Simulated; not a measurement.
# Ga2SeO (model structure) sheet: optical absorption

A sheet has no bulk dielectric constant, so the results for Ga2SeO (model structure) are given per area. The structure is a model built here, which may or may not match a known phase.

Program: an electronic-structure code. Level of theory: DFT, PBE, plane-wave PAW, default files, scalar-relativistic, independent-particle optical response without local fields. Results are calculated unless marked as measured.

This is a report of a sequence of runs, with most program output left out.

### 1. The starting structure

The cell holds 4 atoms: 1 Se, 2 Ga and 1 O. Its edges and angles: a = 3.448 Å, b = 3.448 Å, c = 32.521 Å, α = 90.0°, β = 90.0°, γ = 120.0°. All S replaced by O in a single layer of Ga2SeS. Vacuum lies along c. The height across the vacuum is the one that the program set for its solve, not the one typed.

### 2. Relaxation

Spectra hang on bond lengths, so the cell is first brought to its minimum.

This step: DFT, PBE, plane-wave PAW, default files, scalar-relativistic, relaxation.

input.yaml reads:

```yaml
crystal:
  lattice:
    - [3.44825111, 0.0, 0.0]
    - [-1.72412556, 2.98627306, 0.0]
    - [0.0, 0.0, 20.71316188]
  atoms:
    - { symbol: Se, position: [0.0, 0.0, 0.39474257] }
    - { symbol: Ga, position: [0.66666667, 0.33333333, 0.55916283] }
    - { symbol: Ga, position: [0.66666667, 0.33333333, 0.44870689] }
    - { symbol: O, position: [0.0, 0.0, 0.60525743] }
  periodic: [true, true, false]
kpoints:
  mp_grid: { grid: [9, 9, 1] }
scf:
  occupations: { method: fermi_dirac, width: 0.05 }
hamiltonian:
  xc: pbe
  pseudopotentials: { kind: paw }
output:
  forces: true
  stress: true
relax:
  f_tol: 0.02
  max_steps: 50
  cell: {}
```

Launch:

```
> dft run input.yaml --threads 4 --pin off --max-ram 8192MiB --backend cpu --events-out ev --progress --plain --runs-dir out
```

The job ended after 13 s (4 threads of Intel Xeon Platinum 8488C (Sapphire Rapids), shared host; peak memory 0.7 GiB; 44 s of CPU time).

With the open boundary the program solves in a cell lengthened to 32.5 Å along the normal; volumes below are of that cell.

The steps of the relaxation:

```csv
step,energy less that of the first step (eV),largest force component (eV/Å),volume (Å³)
1,0.0000,4.4941,334.88
2,-0.9691,0.8673,340.96
3,-1.0082,0.1734,337.01
4,-1.0098,0.0293,337.41
5,-1.0098,0.0018,337.66
6*,-1.0107,0.0018,337.66
```

Relaxation steps marked * repeat the geometry before them on a plane-wave basis chosen anew for their cell, so energy and pressure can jump there.

Forces are held to the 6 operations that the run works with; a distortion that breaks them can't arise in this run.

```csv
cell as run,before,after,change
a (Å),3.448,3.463,+0.4 %
b (Å),3.448,3.463,+0.4 %
```

The atoms that moved most (Å, along periodic axes as changes of fractional coordinates times the final cell, across vacuum about the mean position):

```csv
atom,dx,dy,dz,length
Ga2,0.000,0.000,0.260,0.260
O4,0.000,0.000,-0.172,0.172
Se1,0.000,0.000,-0.149,0.149
Ga3,0.000,0.000,0.061,0.061
```

Final coordinates:

```xyz
4
Lattice="3.4625 0.0000 0.0000 -1.7313 2.9986 0.0000 0.0000 0.0000 32.5209" Properties=species:S:1:pos:R:3
Se    0.0000    0.0000    8.0272
Ga    1.7313    0.9995   11.8422
Ga    1.7313    0.9995    9.3549
O     0.0000    0.0000   12.3650
```

The relaxation ends with a largest force component of 0.0018 eV/Å.

### 3. Ground state and bands

The self-consistent density comes first; it also tells whether there is a gap, which decides the occupations and the need for a Drude term.

This step: DFT, PBE, plane-wave PAW, default files, scalar-relativistic, ground state.

input.yaml reads:

```yaml
crystal:
  lattice:
    - [3.4625296374, 2.9e-09, 0.0]
    - [-1.7312648212, 2.9986386259, 0.0]
    - [0.0, 0.0, 32.5208567467]
  atoms:
    - { symbol: Se, position: [0.0, 0.0, 0.2468333217] }
    - { symbol: Ga, position: [0.6666666667, 0.3333333333, 0.3641412791] }
    - { symbol: Ga, position: [0.6666666667, 0.3333333333, 0.2876597779] }
    - { symbol: O, position: [0.0, 0.0, 0.3802166328] }
  periodic: [true, true, false]
kpoints:
  mp_grid: { grid: [9, 9, 1] }
  band_path:
    path:
      - [0.0, 0.0, 0.0]
      - [0.5, 0.0, 0.0]
      - [0.33333333, 0.33333333, 0.0]
      - [0.0, 0.0, 0.0]
    npoints: 20
scf:
  occupations: { method: fermi_dirac, width: 0.05 }
  n_extra_bands: 8
hamiltonian:
  xc: pbe
  pseudopotentials: { kind: paw }
output:
  forces: true
  stress: true
  populations: true
  write_bands: true
  write_density: true
  write_potential: true
  elf: true
  volumetric_format: npy
```

Run time: 8.7 s. Hardware: 4 threads; peak memory 0.9 GiB; 33 s of CPU time.

This step gave:

* free energy: -13603.2944 eV
* Fermi energy: -4.782 eV
* gap by band count: 0.3935 eV
* electrons: 48
* symmetry operations: 6
* gap on the path: 0.3935 eV
* least direct gap on the path: 0.3935 eV

There is a gap, 0.39 eV on the path, so no carriers' term is needed.

The electronic bands at the labelled points (eV, zero at the Fermi level; v1 is the highest filled band, c1 the lowest empty one):

```csv
point,v4,v3,v2,v1,c1,c2,c3,c4
Γ,-3.63,-2.22,-0.21,-0.21,0.18,3.60,4.45,4.61
halfway,-3.98,-3.24,-1.35,-1.18,1.34,2.89,4.50,5.24
M,-4.02,-2.92,-2.02,-1.89,1.19,2.43,3.81,4.52
halfway,-3.87,-3.31,-2.68,-1.95,1.68,3.05,4.00,4.61
K,-4.60,-3.32,-2.58,-2.02,1.80,3.01,4.00,4.96
halfway,-4.03,-3.19,-2.16,-1.28,1.77,3.22,4.54,4.67
Γ,-3.63,-2.22,-0.21,-0.21,0.18,3.60,4.45,4.61
```

Electrostatic potential energy in the ca plane at fractional y = 1.000, with atoms of Se and O within 0.2 Å of it. With pseudopotentials it is smooth inside the atoms' cores, unlike the true potential.

Ten even steps from '0' (-26 eV) to '9' (0 eV), each cell a mean:
```
99999999999999999722440489999970005999999999
99999999999999999851002688899986359999999999
99999999999999999987557777888877789999999999
99999999999999999999887656788765678999999999
99999999999999999999887656788755678999999999
99999999999999999998777667888766789999999999
99999999999999999974125778899887789999999999
99999999999999999831220588999983017999999999
99999999999999999713550489999960003999999999
```
Atoms in or near the plane, at fractional coordinates: Se at (0.25, 0.00), O at (0.38, 0.00).

ELF in the ca plane at fractional y = 1.000, with atoms of Se and O within 0.2 Å of it. It is the smooth field of the valence electrons, not physical close to the nuclei.

Ten even steps from '0' (0.00) to '9' (0.86), each cell a mean:
```
00000000000001258997447752000389789852000000
00000000000000147999888752100158898531000000
00000000000000013678887533332223454210000000
00000000000000000123343323455322111000000000
00000000000000000001122223465322110000000000
00000000000000001356665333443222222100000000
00000000000000135899988642211135776420000000
00000000000000258998678752000269899742000000
00000000000001368997226752000488479852100000
```
Atoms in or near the plane, at fractional coordinates: Se at (0.25, 0.00), O at (0.38, 0.00).

### 4. Spectrum

The spectrum is a sum over vertical transitions between filled and empty bands at the fixed density, so many empty bands are needed.

This step: DFT, PBE, plane-wave PAW, default files, scalar-relativistic, independent-particle optical response without local fields.

input.yaml, the sections that differ from step 3:

```yaml
kpoints:
  mp_grid: { grid: [9, 9, 1] }
scf:
  occupations: { method: fixed }
output:
  optics:
    e_range: [0, 10]
    de: 0.05
    sigma: 0.15
    nscf_kmesh: { grid: [15, 15, 1] }
    bands: { spectra_wanted_up_to: 10 }
# crystal, hamiltonian: as in step 3
```

Elapsed: 35 s, on 4 threads; peak memory 1.3 GiB.

Numbers from this step:

| Item | Value |
| --- | --- |
| static polarisability along x | 5.145 Å |
| onset (0.5 % absorbance, or the direct gap if higher) | 0.4448 eV |
| strongest absorbance peak | 5.688 eV |
| peak absorbance | 22.67 % |
| least direct gap on the mesh | 0.3917 eV |
| bands summed | 57 |
| spectra valid up to | 15.61 eV |
| program's estimate of the k-sum error in Im epsilon | 0.04 % |
| electrons in the f-sum | 14.87 |

Absorbance of the free sheet, E ∥ x or y against photon energy; read off at these points:

photon energy (eV), absorbance of the free sheet, E ∥ x or y (%) and a bar:
```
    0.000        0.0 
    0.250        0.1 
    0.500        0.6 #
    0.750        0.3 
    1.000        0.2 
    1.250        0.1 
    1.500        0.1 
    1.750        0.1 
    2.000        0.1 
    2.250        1.3 ##
    2.500        3.2 ####
    2.750        6.3 ########
    2.900        8.1 ###########
    3.000        7.7 ##########
    3.250        5.3 #######
    3.500        4.1 #####
    3.750        7.9 ###########
    4.000        9.7 #############
    4.250       19.0 #########################
    4.400       21.6 #############################
    4.500       20.1 ###########################
    4.750       13.4 ##################
    5.000       11.9 ################
    5.250       12.7 #################
    5.500       16.3 ######################
    5.700       22.6 ##############################
    5.750       22.1 #############################
    6.000       17.6 #######################
    6.250       14.4 ###################
    6.500       19.0 #########################
    6.750       17.5 #######################
    7.000       16.7 ######################
    7.250       15.5 ####################
    7.500       14.8 ####################
    7.750       10.8 ##############
    8.000        8.6 ###########
    8.250       10.3 ##############
    8.350       11.0 ###############
    8.500       10.3 ##############
    8.750        8.9 ############
    9.000        8.1 ###########
    9.250        8.5 ###########
    9.500        7.3 ##########
    9.750        7.1 #########
   10.000        7.2 ##########
```

Im polarisability per area, E ∥ x or y against photon energy; read off at these points:

```csv
photon energy (eV),"Im polarisability per area, E ∥ x or y (Å)"
0.000,0
0.250,0.332
0.500,1.82
0.750,0.645
1.000,0.280
1.250,0.179
1.500,0.137
1.750,0.116
2.000,0.115
2.250,0.916
2.500,2.11
2.750,3.89
2.900,4.80
3.000,4.38
3.250,2.73
3.500,1.93
3.750,3.64
4.000,4.24
4.250,8.86
4.350,10.1
4.500,8.93
4.750,5.15
5.000,4.25
5.250,4.36
5.500,5.64
5.700,8.25
5.750,7.89
6.000,5.67
6.250,4.26
6.500,5.75
6.750,4.99
7.000,4.57
7.250,4.00
7.500,3.69
7.750,2.47
8.000,1.85
8.250,2.21
8.500,2.14
8.750,1.76
9.000,1.55
9.250,1.58
9.500,1.31
9.750,1.23
10.000,1.22
```

The Re polarisability per area, E ∥ x or y by photon energy:

```csv
photon energy (eV),"Re polarisability per area, E ∥ x or y (Å)"
0.00,5.15
0.25,5.64
0.50,4.46
0.75,3.73
1.00,4.04
1.25,4.30
1.50,4.58
1.75,4.95
2.00,5.56
2.25,6.86
2.50,6.32
2.75,6.90
3.00,4.14
3.25,3.70
3.50,4.99
3.75,6.51
4.00,7.07
4.25,6.45
4.50,0.632
4.75,-0.117
5.00,1.39
5.25,1.60
5.50,3.79
5.75,-0.0410
6.00,-1.56
6.25,-0.158
6.50,-0.718
6.75,-1.45
7.00,-2.04
7.25,-2.11
7.50,-2.65
7.75,-2.79
8.00,-2.04
8.25,-1.49
8.50,-1.92
8.75,-1.80
9.00,-1.67
9.25,-1.49
9.50,-1.57
9.75,-1.29
10.00,-1.15
```

The most distinct maxima of the absorbance of the free sheet, E ∥ x or y lie at 2.90, 4.40, 5.70 and 6.50 eV, the highest at 5.7 eV. 

### 5. Summary of results

| Quantity | Value |
| --- | --- |
| gap on the path | 0.394 eV |
| least direct gap on the path | 0.394 eV |
| static polarisability along x | 5.15 Å |
| onset (0.5 % absorbance, or the direct gap if higher) | 0.445 eV |
| strongest absorbance peak | 5.69 eV |
| peak absorbance | 22.7 % |

In words: At this level (PBE, independent particles) the Ga2SeO sheet has a static in-plane polarisability of 5.15 Å and absorbs 1.3 % of green light at normal incidence. The gap on the path is direct, 0.39 eV. In the base run the highest peak of the absorbance is 22.7 % of normally incident light, at 5.69 eV (E ∥ x, up to 10 eV). Excitons and phonon-assisted transitions are missing, and so are local fields; PBE gaps are as a rule too small, which pulls the onset down and the polarisability up. In the base run ε includes the program's bounded estimate of what the bands above those summed add. In the base run the cell is 32.5 Å high, and the in-plane polarisability is (ε − 1) times that height over 4π; a run in another cell uses its own height.

[Logs are printed without paths, hosts, clocks, repeated set-up lines and the standing remarks that a program may print on its own settings, such as how far it seeks lower states.]

[Hosts, paths, dates, database ids (printed as entryN), source tags and the programs' standing remarks are cut or masked in the printed files.]
